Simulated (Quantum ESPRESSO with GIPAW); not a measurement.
# SiO2: NMR parameters from first principles, part 2 of 2

Aim: the magnetic shielding of every site in SiO2.

Quantum ESPRESSO with GIPAW; PBEsol.

So far. Step 2 (The SCF step): It converged in 43 cycles to an estimated accuracy of 4e-11 Ry, on 1 irreducible k-points.

## (3) GIPAW: job nmr

Level of this step: DFT, PBEsol, plane-wave PAW (pslibrary 1.0.0 recipes), scalar-relativistic, GIPAW shieldings (Quantum ESPRESSO with GIPAW).

A uniform field breaks periodicity, so gipaw.x applies it as a wave of small q and takes the limit. It solves for the first-order states, builds the induced current and gets the field at each nucleus by Biot–Savart; the PAW spheres add what the smooth waves miss near the nuclei. pawproj makes the reconstruction use the PAW data sets' own projectors.

nmr.in reads:

```
&inputgipaw
  job = 'nmr'
  prefix = 'x'
  tmp_dir = './tmp/'
  restart_mode = 'from_scratch'
  verbosity = 'low'
  q_gipaw = 0.01
  spline_ps = .true.
  conv_threshold = 1.0d-11
  use_nmr_macroscopic_shape = .false.
  pawproj(1) = .true.
  pawproj(2) = .true.
/
```

Run with:

```
$ mpirun -np 4 gipaw.x -in nmr.in > nmr.out
```

The log of the run:

```text
[banner, memory and clock lines left out]
[a note of our patched build left out]

     Parallelizing q-star over 1 images

     IMPORTANT: XC functional enforced from input :
     Exchange-correlation= PBESOL
                           (   1   4  10   8   0   0   0)
     Any further DFT definition will be discarded
     Please, verify this is what you really want

     Check: negative core charge=   -0.000003
[...]
alpha_pv=     38.1573 eV

     spline_ps is .false., expect some extrapolation errors

     q-space interpolation up to    66.00 Rydberg

     GIPAW job: nmr
     NMR macroscopic correction: no
[...]
Computing the magnetic susceptibility     isolve=0    ethr=  0.1000E-10
     Starting from scratch
     k-point #    1 of     1      pool #  1    cpu time:       2.2

     End of magnetic susceptibility calculation

     f-sum rule (1st term):
          -180.7672          0.0000          0.0000
             0.0000       -180.7672          0.0000
             0.0000          0.0000       -180.8033

     f-sum rule (2nd term):
            -4.1622          0.0000          0.0000
             0.0000         -4.1622          0.0000
             0.0000          0.0000         -4.1455

     f-sum rule (should be  -184.9401):
          -184.9294          0.0000          0.0000
             0.0000       -184.9294          0.0000
             0.0000          0.0000       -184.9488

[... susceptibilities left out ...]
     Contributions to the NMR chemical shifts: -------------------------------

     Macroscopic shape contribution in ppm:                    0.00
             0.0000          0.0000          0.0000
             0.0000          0.0000          0.0000
             0.0000          0.0000          0.0000

     Core contribution in ppm:

     Atom  1  Si  pos: (  0.910303  0.089697  0.288194)  core sigma:         836.91
     Atom  2  Si  pos: (  0.589697  0.589697  0.576388)  core sigma:         836.91
     Atom  3  Si  pos: (  0.089697  0.910303  0.864582)  core sigma:         836.91
     Atom  4  Si  pos: (  0.410303  0.410303  0.000000)  core sigma:         836.91
     Atom  5  Si  pos: (  0.116833  0.322282  0.853963)  core sigma:         836.91
     Atom  6  Si  pos: (  0.177718  0.616833  0.565769)  core sigma:         836.91
     Atom  7  Si  pos: (  0.883167  0.677718  0.277575)  core sigma:         836.91
     Atom  8  Si  pos: (  0.822282  0.383167 -0.010619)  core sigma:         836.91
     Atom  9  Si  pos: (  0.616833  0.177718  0.587007)  core sigma:         836.91
     Atom 10  Si  pos: (  0.677718  0.883167  0.875201)  core sigma:         836.91
     Atom 11  Si  pos: (  0.383167  0.822282  1.163395)  core sigma:         836.91
     Atom 12  Si  pos: (  0.322282  0.116833  0.298813)  core sigma:         836.91
     Atom 13  O   pos: (  0.285975  0.366359  0.981611)  core sigma:         270.50
     Atom 14  O   pos: (  0.133641  0.785975  0.693417)  core sigma:         270.50
     Atom 15  O   pos: (  0.714025  0.633641  0.405223)  core sigma:         270.50
     Atom 16  O   pos: (  0.866359  0.214025  0.117029)  core sigma:         270.50
     Atom 17  O   pos: (  0.785975  0.133641  0.459358)  core sigma:         270.50
     Atom 18  O   pos: (  0.633641  0.714025  0.747552)  core sigma:         270.50
     Atom 19  O   pos: (  0.214025  0.866359  1.035746)  core sigma:         270.50
     Atom 20  O   pos: (  0.366359  0.285975  0.171164)  core sigma:         270.50
     Atom 21  O   pos: (  0.120124  0.113733  0.798864)  core sigma:         270.50
     Atom 22  O   pos: (  0.386267  0.620124  0.510670)  core sigma:         270.50
[...]
Atom 35  O   pos: (  0.372884  0.933116  0.195833)  core sigma:         270.50
     Atom 36  O   pos: (  0.433116  0.127116  0.484027)  core sigma:         270.50

     Bare contribution in ppm:

     Atom  1  Si  pos: (  0.910303  0.089697  0.288194)  bare sigma:         -26.77
[...]
Atom  2  Si  pos: (  0.589697  0.589697  0.576388)  bare sigma:         -26.77
[...]
Atom  3  Si  pos: (  0.089697  0.910303  0.864582)  bare sigma:         -26.77
[...]
Atom  4  Si  pos: (  0.410303  0.410303  0.000000)  bare sigma:         -26.77
[...]
Atom  5  Si  pos: (  0.116833  0.322282  0.853963)  bare sigma:         -26.85
[...]
Atom  6  Si  pos: (  0.177718  0.616833  0.565769)  bare sigma:         -26.85
[...]
Atom  7  Si  pos: (  0.883167  0.677718  0.277575)  bare sigma:         -26.85
[...]
Atom  8  Si  pos: (  0.822282  0.383167 -0.010619)  bare sigma:         -26.85
[...]
Atom  9  Si  pos: (  0.616833  0.177718  0.587007)  bare sigma:         -26.85
[...]
Atom 10  Si  pos: (  0.677718  0.883167  0.875201)  bare sigma:         -26.85
[...]
Atom 11  Si  pos: (  0.383167  0.822282  1.163395)  bare sigma:         -26.85
[...]
Atom 12  Si  pos: (  0.322282  0.116833  0.298813)  bare sigma:         -26.85
[...]
Atom 13  O   pos: (  0.285975  0.366359  0.981611)  bare sigma:          59.70
[...]
Atom 15  O   pos: (  0.714025  0.633641  0.405223)  para_lq sigma:        -202.76
[...]
Atom 16  O   pos: (  0.866359  0.214025  0.117029)  para_lq sigma:        -202.76
[...]
Atom 17  O   pos: (  0.785975  0.133641  0.459358)  para_lq sigma:        -202.76
[...]
Atom 18  O   pos: (  0.633641  0.714025  0.747552)  para_lq sigma:        -202.76
[...]
Atom 19  O   pos: (  0.214025  0.866359  1.035746)  para_lq sigma:        -202.76
[...]
Atom 20  O   pos: (  0.366359  0.285975  0.171164)  para_lq sigma:        -202.76
[...]
Atom 21  O   pos: (  0.120124  0.113733  0.798864)  para_lq sigma:        -202.14
[...]
Atom 22  O   pos: (  0.386267  0.620124  0.510670)  para_lq sigma:        -202.14
[...]
Atom 35  O   pos: (  0.372884  0.933116  0.195833)  para_lq sigma:        -202.33
[...]
Atom 36  O   pos: (  0.433116  0.127116  0.484027)  para_lq sigma:        -202.33
[...]
Total NMR chemical shifts in ppm: ---------------------------------------
     (adopting the Simpson convention for anisotropy and asymmetry)-----------

     Atom  1  Si  pos: (  0.910303  0.089697  0.288194)  Total sigma:         439.21
           440.5612          1.1671          4.3275
             1.1671        440.5612          4.3275
            -2.0569         -2.0569        436.5202

     Si      1    anisotropy:     -4.72    eta:    0.8858
[...]
Atom  2  Si  pos: (  0.589697  0.589697  0.576388)  Total sigma:         439.21
[... its tensor is left out ...]
     Atom  3  Si  pos: (  0.089697  0.910303  0.864582)  Total sigma:         439.21
[... its tensor is left out ...]
     Atom  4  Si  pos: (  0.410303  0.410303  0.000000)  Total sigma:         439.21
[... its tensor is left out ...]
     Atom  5  Si  pos: (  0.116833  0.322282  0.853963)  Total sigma:         435.88
           426.2103         -0.8125         -3.5607
            -1.5935        444.7168         -7.6277
            -4.5940         -4.0483        436.7265

     Si      5    anisotropy:     17.92    eta:    0.9364
[...]
Atom  6  Si  pos: (  0.177718  0.616833  0.565769)  Total sigma:         435.88
[... its tensor is left out ...]
     Atom  7  Si  pos: (  0.883167  0.677718  0.277575)  Total sigma:         435.88
[... its tensor is left out ...]
     Atom  8  Si  pos: (  0.822282  0.383167 -0.010619)  Total sigma:         435.88
[... its tensor is left out ...]
     Atom  9  Si  pos: (  0.616833  0.177718  0.587007)  Total sigma:         435.88
[... its tensor is left out ...]
     Atom 10  Si  pos: (  0.677718  0.883167  0.875201)  Total sigma:         435.88
[... its tensor is left out ...]
     Atom 11  Si  pos: (  0.383167  0.822282  1.163395)  Total sigma:         435.88
[... its tensor is left out ...]
     Atom 12  Si  pos: (  0.322282  0.116833  0.298813)  Total sigma:         435.88
[... its tensor is left out ...]
     Atom 13  O   pos: (  0.285975  0.366359  0.981611)  Total sigma:         209.44
           222.6210         15.4464         42.3632
            15.9393        181.6002         13.4850
            41.9518         12.5922        224.0932

     O      13    anisotropy:     91.11    eta:    0.0961
[...]
Atom 14  O   pos: (  0.133641  0.785975  0.693417)  Total sigma:         209.44
[... its tensor is left out ...]
     Atom 15  O   pos: (  0.714025  0.633641  0.405223)  Total sigma:         209.44
[... its tensor is left out ...]
     Atom 16  O   pos: (  0.866359  0.214025  0.117029)  Total sigma:         209.44
[... its tensor is left out ...]
     Atom 17  O   pos: (  0.785975  0.133641  0.459358)  Total sigma:         209.44
[... its tensor is left out ...]
     Atom 18  O   pos: (  0.633641  0.714025  0.747552)  Total sigma:         209.44
[... its tensor is left out ...]
     Atom 19  O   pos: (  0.214025  0.866359  1.035746)  Total sigma:         209.44
[... its tensor is left out ...]
     Atom 20  O   pos: (  0.366359  0.285975  0.171164)  Total sigma:         209.44
[... its tensor is left out ...]
     Atom 21  O   pos: (  0.120124  0.113733  0.798864)  Total sigma:         207.22
           179.8630          3.7774         -1.8033
             5.0021        255.0813         -1.7917
            -1.5755         -0.3177        186.7091

     O      21    anisotropy:     72.21    eta:    0.1619
[...]
Atom 22  O   pos: (  0.386267  0.620124  0.510670)  Total sigma:         207.22
[... its tensor is left out ...]
     Atom 23  O   pos: (  0.879876  0.886267  0.222476)  Total sigma:         207.22
[... its tensor is left out ...]
     Atom 24  O   pos: (  0.613733  0.379876  1.087058)  Total sigma:         207.22
[... its tensor is left out ...]
     Atom 25  O   pos: (  0.620124  0.386267  0.642106)  Total sigma:         207.22
[... its tensor is left out ...]
     Atom 26  O   pos: (  0.886267  0.879876  0.930300)  Total sigma:         207.22
[... its tensor is left out ...]
     Atom 27  O   pos: (  0.379876  0.613733  0.065718)  Total sigma:         207.22
[... its tensor is left out ...]
     Atom 28  O   pos: (  0.113733  0.120124  0.353912)  Total sigma:         207.22
[... its tensor is left out ...]
     Atom 29  O   pos: (  0.127116  0.433116  0.668749)  Total sigma:         209.45
           180.5917          9.1773         -6.2211
            10.2768        226.6136        -38.9311
            -6.9295        -38.3995        221.1391

     O      29    anisotropy:     82.20    eta:    0.1298
[...]
Atom 30  O   pos: (  0.066884  0.627116  0.380555)  Total sigma:         209.45
[... its tensor is left out ...]
     Atom 31  O   pos: (  0.872884  0.566884  0.092361)  Total sigma:         209.45
[... its tensor is left out ...]
     Atom 32  O   pos: (  0.933116  0.372884  0.956942)  Total sigma:         209.45
[... its tensor is left out ...]
     Atom 33  O   pos: (  0.627116  0.066884  0.772221)  Total sigma:         209.45
[... its tensor is left out ...]
     Atom 34  O   pos: (  0.566884  0.872884  1.060415)  Total sigma:         209.45
[... its tensor is left out ...]
     Atom 35  O   pos: (  0.372884  0.933116  0.195833)  Total sigma:         209.45
[... its tensor is left out ...]
     Atom 36  O   pos: (  0.433116  0.127116  0.484027)  Total sigma:         209.45
[... its tensor is left out ...]
```

Elapsed: 11 min, on 4 MPI ranks of Arm Neoverse V2, shared host; peak memory 2.2 GiB.

The f-sum rule is met to 0.011 of 184.9 (0.006 %). Converged shieldings require that this miss be small, but a small miss does not prove them.

From the symmetric part of each tensor, with principal values σ11 ≤ σ22 ≤ σ33: σ_iso is their mean, the span is σ33 − σ11 and the skew 3(σ_iso − σ22)/span. (gipaw.x prints an anisotropy in another convention.)

```
 site  atom no.  atoms in cell  σ_iso (ppm)  span (ppm)   skew
Si(1)         1              4        439.2         6.1  -0.09
Si(2)         5              8        435.9        23.5   0.05
 O(1)        13              8        209.4        94.0   0.88
 O(2)        21              8        207.2        76.1   0.80
 O(3)        29              8        209.4        85.8   0.83
```

The macroscopic shape term is switched off. For a spherical sample the valence susceptibility of this run would add about 8 ppm to every site, a rough estimate, since the susceptibility converges slowly and lacks part of the PAW terms. Differences within the crystal don't depend on it, but shieldings of different compounds can't be compared to better than a few ppm without it.

In this run the largest span is that of O(1) (site symmetry 1), with principal values 176.2, 182.0 and 270.2 ppm.

How the isotropic values are made up (ppm). The core part is that of the free atom's core; bare is the current of the smooth valence states; the last two are what the PAW spheres add to the diamagnetic and the paramagnetic current:

```
 site   core   bare  reconstruction, dia  reconstruction, para
Si(1)  836.9  -26.8                  1.9                -372.8
Si(2)  836.9  -26.9                  1.9                -376.1
 O(1)  270.5   59.7                 18.7                -139.4
 O(2)  270.5   59.2                 18.6                -141.0
 O(3)  270.5   59.8                 18.6                -139.4
```

17O also has a quadrupolar coupling here. It is not given: on PAW files the efg job of this gipaw.x leaves out the augmentation charge of neighbouring atoms and can miss by tens of per cent.

## (4) NMR parameters by site

Covalently bonded atoms count as neighbours within 1.18 times the sum of their radii. Otherwise a cation's neighbours lie within 1.2 times its shortest bond (1.3 for large cations, each anion's radius taken off where they differ), and an anion's are the cations that count it.

```
 site  atom no.  atoms in cell            surroundings     bonds (Å)  σ_iso (ppm)
Si(1)         1              4                SiO4, Q4         1.608        439.2
Si(2)         5              8                SiO4, Q4  1.61 to 1.61        435.9
 O(1)        13              8  bridging Si-O-Si, 163°         1.610        209.4
 O(2)        21              8  bridging Si-O-Si, 146°         1.607        207.2
 O(3)        29              8  bridging Si-O-Si, 149°         1.611        209.4
```

The 2 Si sites spread over 3.3 ppm in shielding, from Si(2) (least shielded) to Si(1). The 3 O sites spread over 2.2 ppm in shielding, from O(2) (least shielded) to O(3).

Simulated spectrum: 29Si MAS at 30 kHz, 11.7 T (99.0 MHz), lines broadened by 0.8 ppm; the axis counts ppm from the isotropic position of Si(1), as −Δσ; rigid lattice, with dipolar and J couplings left out. Its lines over 1.5 % of the strongest:

```
offset (ppm)  area
         3.3  1.00
         0.0  0.50
```

At this broadening the 2 isotropic lines are resolved.

## (5) Summary of results

| Item | Value |
| --- | --- |
| 29Si shielding without shape term | 435.9, 439.2 ppm |
| 17O shielding without shape term | 207.2, 209.4, 209.4 ppm |

In words: 29Si has 2 sites, in the ratio 2:1: Si(2) (SiO4, Q4) at a shielding of 435.9 and Si(1) (SiO4, Q4) at a shielding of 439.2 ppm, shape term left out. A shift needs a reference, δ = σ_ref − σ, fixed on measured compounds; for 29Si of this kind at this level too few were at hand, or they scattered too widely about a line, so none is given. No sound run at another cutoff or mesh is at hand, so convergence rests on the f-sum rule and on experience with these files. This build of gipaw.x prints that it is not audited and that its numbers are no references by themselves. It also reports spline_ps as false although the input sets it; why was not traced.

[Banner, clock, file and message-heading lines were taken out of the pw.x and gipaw.x logs.]

[Logs are printed without paths, hosts, clocks, repeated set-up lines and the standing remarks that a program may print on its own settings, such as how far it seeks lower states.]

[Hosts, paths, dates, database ids (printed as entryN), source tags and the programs' standing remarks are cut or masked in the printed files.]

[Where no reference line passes its bar on scatter, no shift is given, so a measured shift of this compound may stand uncompared.]

[This study's Quantum ESPRESSO runs used a patched development version (8.0dev).]
